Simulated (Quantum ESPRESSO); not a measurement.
## Magnetic state of SmC2 from several starts

Wanted: the moments of SmC2 and the energy of each order that was tried.

Calculated with Quantum ESPRESSO 7.5; PBE with U = 6 eV on Sm f (atomic projectors); plane waves with SSSP 1.3 efficiency PBE potentials, no spin-orbit coupling.

## 1. Starting point

Symmetry: I4/mmm, No. 139, tetragonal system. Conventional cell: a = 3.773 Å, b = 3.773 Å, c = 6.361 Å, α = 90.00°, β = 90.00°, γ = 90.00°. Nearest to Sm lie 10 C at 2.53 to 2.75 Å. Nearest to C lie 1 C at 1.29 Å and 5 Sm at 2.53 to 2.75 Å. Farther neighbours are not listed.

The cell comes from Materials Project 2023-11-01, a database of computed structures, and need not be the stable phase.

## 2. Start 1: ferro +

The signs are those of the starting moments on the seeded atoms, the atoms that are given a moment.

pw.in reads:

```
&CONTROL
  calculation = 'scf'
  prefix = 'pwscf'
  outdir = './tmp'
  pseudo_dir = './pseudo'
  disk_io = 'nowf'
  tprnfor = .true.
  tstress = .true.
/
&SYSTEM
  ibrav = 0
  nat = 3
  ntyp = 2
  ecutwfc = 50
  ecutrho = 400
  nbnd = 22
  occupations = 'smearing'
  smearing = 'fd'
  degauss = 0.00734986
  nspin = 2
  starting_magnetization(1) = 0.3125
  starting_magnetization(2) = 0
/
&ELECTRONS
  conv_thr = 6d-09
  electron_maxstep = 150
  mixing_beta = 0.3
/
ATOMIC_SPECIES
Sm    150.3600 Sm.paw.z_16.atompaw.wentzcovitch.v1.2.upf
C      12.0110 C.pbe-n-kjpaw_psl.1.0.0.UPF
CELL_PARAMETERS bohr
  -3.5651114484    3.5651114484    6.0101748837
   3.5651114484   -3.5651114484    6.0101748837
   3.5651114484    3.5651114484   -6.0101748837
ATOMIC_POSITIONS crystal
Sm      0.0000000000    0.0000000000    0.0000000000
C       0.6015261200    0.6015261200    0.0000000000
C       0.3984738800    0.3984738800    0.0000000000
K_POINTS automatic
10 10 10 0 0 0
HUBBARD {atomic}
U Sm-4f 6.0000
```

Launch:

```
$ OMP_NUM_THREADS=1 mpirun -n 4 pw.x -nk 4 -in pw.in > pw.out
```

Output:

```text
Program PWSCF v.7.5 starts

     file Sm.paw.z_16.atompaw.wentzcovitch.v1.2.upf: wavefunction(s)  6S 0P 5D 0D 4F 0F renormalized
     file C.pbe-n-kjpaw_psl.1.0.0.UPF: wavefunction(s)  2S 2P renormalized
     Message from routine setup:
     using ibrav=0 with symmetry is DISCOURAGED, use correct ibrav instead

     K-points division:     npool     =       4
     Subspace diagonalization in iterative solution of the eigenvalue problem:

     G-vector sticks info
     --------------------
     sticks:   dense  smooth     PW     G-vecs:    dense   smooth      PW
     Sum        1915     965    341                41267    14607    3089

     Using Slab Decomposition

     bravais-lattice index     =            0
     lattice parameter (alat)  =       7.8449  a.u.
     unit-cell volume          =     305.5578 (a.u.)^3
     number of atoms/cell      =            3
     number of atomic types    =            2
     number of electrons       =        24.00
     number of Kohn-Sham states=           22
     kinetic-energy cutoff     =      50.0000  Ry
     charge density cutoff     =     400.0000  Ry
     scf convergence threshold =      6.0E-09
     mixing beta               =       0.3000
     number of iterations used =            8  plain     mixing
     Exchange-correlation= SLA  PW   PBX  PBC
                           (   1   4   3   4   0   0   0)
     Hubbard projectors: atomic
     Hubbard parameters of DFT+U (Dudarev formulation) in eV:
     U(Sm-4f) =  6.0000

     Internal variables: lda_plus_u =T, lda_plus_u_kind = 0

     Internal variables: orbital_resolved =F, hub_pot_fix =F, apply_U = F

     celldm(1)=   7.844886  celldm(2)=   0.000000  celldm(3)=   0.000000
     celldm(4)=   0.000000  celldm(5)=   0.000000  celldm(6)=   0.000000

     crystal axes: (cart. coord. in units of alat)
               a(1) = (  -0.454450   0.454450   0.766126 )
               a(2) = (   0.454450  -0.454450   0.766126 )
               a(3) = (   0.454450   0.454450  -0.766126 )

     reciprocal axes: (cart. coord. in units 2 pi/alat)
               b(1) = (  0.000000  1.100230  0.652634 )
               b(2) = (  1.100230  0.000000  0.652634 )
               b(3) = (  1.100230  1.100230  0.000000 )

     PseudoPot. # 1 for Sm read from file:
     Sm.paw.z_16.atompaw.wentzcovitch.v1.2.upf
     Pseudo is Projector augmented-wave + core cor, Zval = 16.0
     Generated using ATOMPAW code
     Shape of augmentation charge: BESSEL
     Using radial grid of 1107 points,  8 beta functions with:
                l(1) =   0
                l(2) =   0
                l(3) =   1
                l(4) =   1
                l(5) =   2
                l(6) =   2
                l(7) =   3
                l(8) =   3
     Q(r) pseudized with 0 coefficients

     PseudoPot. # 2 for C  read from file:
     C.pbe-n-kjpaw_psl.1.0.0.UPF
     Pseudo is Projector augmented-wave + core cor, Zval =  4.0
     Generated using "atomic" code by A. Dal Corso  v.5.1
     Shape of augmentation charge: PSQ
     Using radial grid of 1073 points,  4 beta functions with:
                l(1) =   0
                l(2) =   0
                l(3) =   1
                l(4) =   1
     Q(r) pseudized with 0 coefficients

     atomic species   valence    mass     pseudopotential
     Sm               16.00   150.36000     Sm( 1.00)
     C                 4.00    12.01100     C ( 1.00)

     Starting magnetic structure
     atomic species   magnetization
     Sm              0.312
     C               0.000

     16 Sym. Ops., with inversion, found

   Cartesian axes

     site n.     atom                  positions (alat units)
         1        Sm     tau(   1) = (   0.0000000   0.0000000   0.0000000  )
         2        C      tau(   2) = (  -0.0000000  -0.0000000   0.9216901  )
         3        C      tau(   3) = (  -0.0000000  -0.0000000   0.6105628  )

     number of k points=   102  Fermi-Dirac smearing, width (Ry)=  0.0073

     Number of k-points >= 100: set verbosity='high' to print them.

     Dense  grid:    41267 G-vectors     FFT dimensions: (  50,  50,  50)

     Smooth grid:    14607 G-vectors     FFT dimensions: (  36,  36,  36)

     Check: negative core charge=   -0.000004
     Generating pointlists ...
     new r_m :   0.2519 (alat units)  1.9758 (a.u.) for type    1
     new r_m :   0.1283 (alat units)  1.0068 (a.u.) for type    2

     Initial potential from superposition of free atoms

     starting charge      23.9943, renormalised to      24.0000

     STARTING HUBBARD OCCUPATIONS:

     =================== HUBBARD OCCUPATIONS ===================
     ------------------------ ATOM    1 ------------------------
     Tr[ns(  1)] (up, down, total) =   5.00000  0.00000  5.00000
     Atomic magnetic moment for atom   1 =   5.00000
     [... lines left out ...]
     Number of occupied Hubbard levels =    5.0000

     Atomic wfc used for Hubbard projectors are NOT orthogonalized

     Starting wfcs are   40 randomized atomic wfcs
     Checking if some PAW data can be deallocated...

     Self-consistent Calculation

     iteration #  1     ecut=    50.00 Ry     beta= 0.30
     Davidson diagonalization with overlap
     ethr =  1.00E-02,  avg # of iterations =  2.0

     =================== HUBBARD OCCUPATIONS ===================
     ------------------------ ATOM    1 ------------------------
     Tr[ns(  1)] (up, down, total) =   5.96331  0.02578  5.98909
     Atomic magnetic moment for atom   1 =   5.93752
     [... lines left out ...]
     Number of occupied Hubbard levels =    5.9891

     total energy              =    -640.86445217 Ry
     estimated scf accuracy    <       0.74337257 Ry

     total magnetization       =     6.00 Bohr mag/cell
     absolute magnetization    =     6.14 Bohr mag/cell

     iteration #  2     ecut=    50.00 Ry     beta= 0.30
     Davidson diagonalization with overlap
     ethr =  3.10E-03,  avg # of iterations =  1.5

     total energy              =    -640.97776358 Ry
     estimated scf accuracy    <       0.30763520 Ry

     total magnetization       =     5.71 Bohr mag/cell
     absolute magnetization    =     5.78 Bohr mag/cell

     iteration #  3     ecut=    50.00 Ry     beta= 0.30
     Davidson diagonalization with overlap
     ethr =  1.28E-03,  avg # of iterations =  1.6

     total energy              =    -641.04870891 Ry
     estimated scf accuracy    <       0.19180403 Ry

     total magnetization       =     5.96 Bohr mag/cell
     absolute magnetization    =     6.13 Bohr mag/cell

     [... further iterations left out ...]

     iteration # 12     ecut=    50.00 Ry     beta= 0.30
     Davidson diagonalization with overlap
     ethr =  5.94E-08,  avg # of iterations =  2.0

     total energy              =    -641.11063147 Ry
     estimated scf accuracy    <       0.00000521 Ry

     total magnetization       =     5.74 Bohr mag/cell
     absolute magnetization    =     5.84 Bohr mag/cell

     iteration # 13     ecut=    50.00 Ry     beta= 0.30
     Davidson diagonalization with overlap
     ethr =  2.17E-08,  avg # of iterations =  2.1

     total energy              =    -641.11063243 Ry
     estimated scf accuracy    <       0.00000050 Ry

     total magnetization       =     5.73 Bohr mag/cell
     absolute magnetization    =     5.83 Bohr mag/cell

     iteration # 14     ecut=    50.00 Ry     beta= 0.30
     Davidson diagonalization with overlap
     ethr =  2.06E-09,  avg # of iterations =  2.6

     total energy              =    -641.11063256 Ry
     estimated scf accuracy    <       0.00000013 Ry

     total magnetization       =     5.73 Bohr mag/cell
     absolute magnetization    =     5.84 Bohr mag/cell

     iteration # 15     ecut=    50.00 Ry     beta= 0.30
     Davidson diagonalization with overlap
     ethr =  5.54E-10,  avg # of iterations =  2.0

     Magnetic moment per site  (integrated on atomic sphere of radius R)
     atom   1 (R=0.252)  charge= 12.5863  magn=  5.4651
     atom   2 (R=0.128)  charge=  1.2980  magn= -0.0131
     atom   3 (R=0.128)  charge=  1.2980  magn= -0.0131

     End of self-consistent calculation

     =================== HUBBARD OCCUPATIONS ===================
     ------------------------ ATOM    1 ------------------------
     Tr[ns(  1)] (up, down, total) =   5.67908  0.02771  5.70679
     Atomic magnetic moment for atom   1 =   5.65137
     [... lines left out ...]
     Number of occupied Hubbard levels =    5.7068

     Number of k-points >= 100: set verbosity='high' to print the bands.

     the Fermi energy is    10.9802 ev

!    total energy              =    -641.11063260 Ry
     total all-electron energy =      -756.638828 Ry
     estimated scf accuracy    <          5.0E-09 Ry
     smearing contrib. (-TS)   =      -0.00494885 Ry
     internal energy E=F+TS    =    -641.10568375 Ry

     The total energy is F=E-TS. E is the sum of the following terms:
     one-electron contribution =     -49.18297952 Ry
     hartree contribution      =      44.35617005 Ry
     xc contribution           =     -28.09837769 Ry
     ewald contribution        =    -147.02542580 Ry
     Hubbard energy            =       0.07430143 Ry
     one-center paw contrib.   =    -461.22937223 Ry

     total magnetization       =     5.73 Bohr mag/cell
     absolute magnetization    =     5.84 Bohr mag/cell

     convergence has been achieved in  15 iterations

     Forces acting on atoms (cartesian axes, Ry/au):

     atom    1 type  1   force =    -0.00000000   -0.00000000   -0.00000000
     atom    2 type  2   force =     0.00000000    0.00000000   -0.06504701
     atom    3 type  2   force =    -0.00000000   -0.00000000    0.06504701

     Total force =     0.091990     Total SCF correction =     0.000011

     Computing stress (Cartesian axis) and pressure

          total   stress  (Ry/bohr**3)                   (kbar)     P=      109.56
   0.00079175  -0.00000000  -0.00000000          116.47       -0.00       -0.00
  -0.00000000   0.00079175  -0.00000000           -0.00      116.47       -0.00
  -0.00000000  -0.00000000   0.00065074           -0.00       -0.00       95.73

=------------------------------------------------------------------------------=
   JOB DONE.
=------------------------------------------------------------------------------=
```

Wall time 68 s (4 MPI ranks of Arm Neoverse V2, shared host); peak memory 0.83 GiB.

Spin moment in the atom's sphere by atom:

```csv
atom,spin moment in the atom's sphere (μB)
Sm1,5.47
C2,-0.01
C3,-0.01
```

Numbers from this step:

```yaml
smearing_term_ts: 0.06733 eV
pressure: 10.96 GPa
magnetization: 5.734 μB
absolute_magnetization: 5.836 μB
final_state: ferromagnetic
```

## 3. Run 2 (antiferro q=(0,1/2,0) +−)

The cell is doubled to 6 atoms to hold this order. The wavevector q is in fractions of the reciprocal vectors of the crystal's primitive cell, as the cells of these inputs are built from it; moments change sign between cells as cos(2π q·R).

pw.in reads:

```
&CONTROL
  calculation = 'scf'
  prefix = 'pwscf'
  outdir = './tmp'
  pseudo_dir = './pseudo'
  disk_io = 'nowf'
  tprnfor = .true.
  tstress = .true.
/
&SYSTEM
  ibrav = 0
  nat = 6
  ntyp = 3
  ecutwfc = 50
  ecutrho = 400
  nbnd = 34
  occupations = 'smearing'
  smearing = 'fd'
  degauss = 0.00734986
  nspin = 2
  starting_magnetization(1) = 0.3125
  starting_magnetization(2) = -0.3125
  starting_magnetization(3) = 0
/
&ELECTRONS
  conv_thr = 1.2d-08
  electron_maxstep = 150
  mixing_beta = 0.3
/
ATOMIC_SPECIES
Sm1   150.3600 Sm.paw.z_16.atompaw.wentzcovitch.v1.2.upf
Sm2   150.3600 Sm.paw.z_16.atompaw.wentzcovitch.v1.2.upf
C      12.0110 C.pbe-n-kjpaw_psl.1.0.0.UPF
CELL_PARAMETERS bohr
  -3.5651114484    3.5651114484    6.0101748837
   7.1302228967   -7.1302228967   12.0203497674
   3.5651114484    3.5651114484   -6.0101748837
ATOMIC_POSITIONS crystal
Sm1     0.0000000000    0.0000000000    0.0000000000
Sm2     0.0000000000    0.5000000000    0.0000000000
C       0.6015261200    0.3007630600    0.0000000000
C       0.6015261200    0.8007630600    0.0000000000
C       0.3984738800    0.1992369400    0.0000000000
C       0.3984738800    0.6992369400    0.0000000000
K_POINTS automatic
10 5 10 0 0 0
HUBBARD {atomic}
U Sm1-4f 6.0000
U Sm2-4f 6.0000
```

Output:

```text
     [... lines left out ...]
Program PWSCF v.7.5 starts
     [... lines left out ...]
     number of atoms/cell      =            6
     [... lines left out ...]
     number of electrons       =        48.00
     number of Kohn-Sham states=           34
     kinetic-energy cutoff     =      50.0000  Ry
     charge density cutoff     =     400.0000  Ry
     scf convergence threshold =      1.2E-08
     [... lines left out ...]
      4 Sym. Ops., with inversion, found
     [... lines left out ...]
     number of k points=   141  Fermi-Dirac smearing, width (Ry)=  0.0073
     [... lines left out ...]
     iteration # 71     ecut=    50.00 Ry     beta= 0.30
     [... lines left out ...]
[key lines of the parts left out:]
total energy              =   -1282.24935140 Ry
total magnetization       =     0.49 Bohr mag/cell
```

The job ended after 23 min (4 MPI ranks; peak memory 2 GiB).

Residual by cycle:

cycle, log10 residual and a bar from the least value:
```
        1        1.4 ##############################
        7        0.2 ######################
       14       -1.3 #############
       20       -2.3 #######
       26       -2.3 #######
       32       -2.3 #######
       39       -2.3 #######
       45       -2.4 ######
       51       -1.5 ############
       57       -2.5 ######
       64       -2.3 #######
       70       -3.5
```

The run was cut off at its time limit.

After 70 cycles the residual stands at 3.4e-4.

## 4. Start 3: antiferro q=(1/2,1/2,1/2) +−

The cell is doubled to 6 atoms to hold this order.

pw.in reads:

```
&CONTROL
  calculation = 'scf'
  prefix = 'pwscf'
  outdir = './tmp'
  pseudo_dir = './pseudo'
  disk_io = 'nowf'
  tprnfor = .true.
  tstress = .true.
/
&SYSTEM
  ibrav = 0
  nat = 6
  ntyp = 3
  ecutwfc = 50
  ecutrho = 400
  nbnd = 34
  occupations = 'smearing'
  smearing = 'fd'
  degauss = 0.00734986
  nspin = 2
  starting_magnetization(1) = 0.3125
  starting_magnetization(2) = -0.3125
  starting_magnetization(3) = 0
/
&ELECTRONS
  conv_thr = 1.2d-08
  electron_maxstep = 150
  mixing_beta = 0.3
/
ATOMIC_SPECIES
Sm1   150.3600 Sm.paw.z_16.atompaw.wentzcovitch.v1.2.upf
Sm2   150.3600 Sm.paw.z_16.atompaw.wentzcovitch.v1.2.upf
C      12.0110 C.pbe-n-kjpaw_psl.1.0.0.UPF
CELL_PARAMETERS bohr
  -7.1302228967    7.1302228967   12.0203497674
   0.0000000000    0.0000000000   12.0203497674
   0.0000000000    7.1302228967    0.0000000000
ATOMIC_POSITIONS crystal
Sm1     0.0000000000    0.0000000000    0.0000000000
Sm2     0.5000000000    0.0000000000    0.0000000000
C       0.0000000000    0.6015261200    0.0000000000
C       0.5000000000    0.6015261200    0.0000000000
C       0.0000000000    0.3984738800    0.0000000000
C       0.5000000000    0.3984738800    0.0000000000
K_POINTS automatic
5 10 10 0 0 0
HUBBARD {atomic}
U Sm1-4f 6.0000
U Sm2-4f 6.0000
```

Output:

```text
     [... lines left out ...]
Program PWSCF v.7.5 starts
     [... lines left out ...]
     number of atoms/cell      =            6
     [... lines left out ...]
     number of electrons       =        48.00
     number of Kohn-Sham states=           34
     kinetic-energy cutoff     =      50.0000  Ry
     charge density cutoff     =     400.0000  Ry
     scf convergence threshold =      1.2E-08
     [... lines left out ...]
     16 Sym. Ops., with inversion, found
     [... lines left out ...]
     number of k points=    63  Fermi-Dirac smearing, width (Ry)=  0.0073
     [... lines left out ...]
     iteration # 20     ecut=    50.00 Ry     beta= 0.30
     [... lines left out ...]
     Magnetic moment per site  (integrated on atomic sphere of radius R)
     atom   1 (R=0.126)  charge= 12.5856  magn=  5.4636
     atom   2 (R=0.126)  charge= 12.5855  magn= -5.4635
     atom   3 (R=0.064)  charge=  1.2971  magn=  0.0059
     atom   4 (R=0.064)  charge=  1.2971  magn= -0.0059
     atom   5 (R=0.064)  charge=  1.2971  magn=  0.0059
     atom   6 (R=0.064)  charge=  1.2971  magn= -0.0059
     [... lines left out ...]
     Tr[ns(  1)] (up, down, total) =   5.67877  0.02816  5.70693
     [... lines left out ...]
     Tr[ns(  2)] (up, down, total) =   0.02816  5.67868  5.70684
     [... lines left out ...]
     the Fermi energy is    10.9653 ev
!    total energy              =   -1282.22166898 Ry
     [... lines left out ...]
     estimated scf accuracy    <          6.6E-09 Ry
     smearing contrib. (-TS)   =      -0.00995929 Ry
     [... lines left out ...]
     total magnetization       =     0.00 Bohr mag/cell
     absolute magnetization    =    11.58 Bohr mag/cell
     convergence has been achieved in  20 iterations
     [... lines left out ...]
     Total force =     0.130299     Total SCF correction =     0.000070
     [... lines left out ...]
          total   stress  (Ry/bohr**3)                   (kbar)     P=      108.45
     [... lines left out ...]
```

It took 4.9 min on 4 MPI ranks; peak memory 1.6 GiB; 19 min of CPU time.

Spin moment in the atom's sphere by atom:

```csv
atom,spin moment in the atom's sphere (μB)
Sm1,5.46
Sm2,-5.46
C3,0.01
C4,-0.01
C5,0.01
C6,-0.01
```

Read from the output:

| Property | Result |
| --- | --- |
| smearing term TS | 0.1355 eV |
| pressure | 10.84 GPa |
| magnetization | 0 μB |
| absolute magnetization | 11.58 μB |
| final state | antiferromagnetic |

(Continued in part 2 of 2.)

[Logs and program files are shortened in this print: banners, set-up blocks, solver, clock and traceback lines can be left out without a mark of their own.]

[Logs are printed without paths, hosts, clocks, repeated set-up lines and the standing remarks that a program may print on its own settings, such as how far it seeks lower states.]

[Hosts, paths, dates, database ids (printed as entryN), source tags and the programs' standing remarks are cut or masked in the printed files.]

[Where a cell is said to come from a database of computed structures, the database is the Materials Project.]
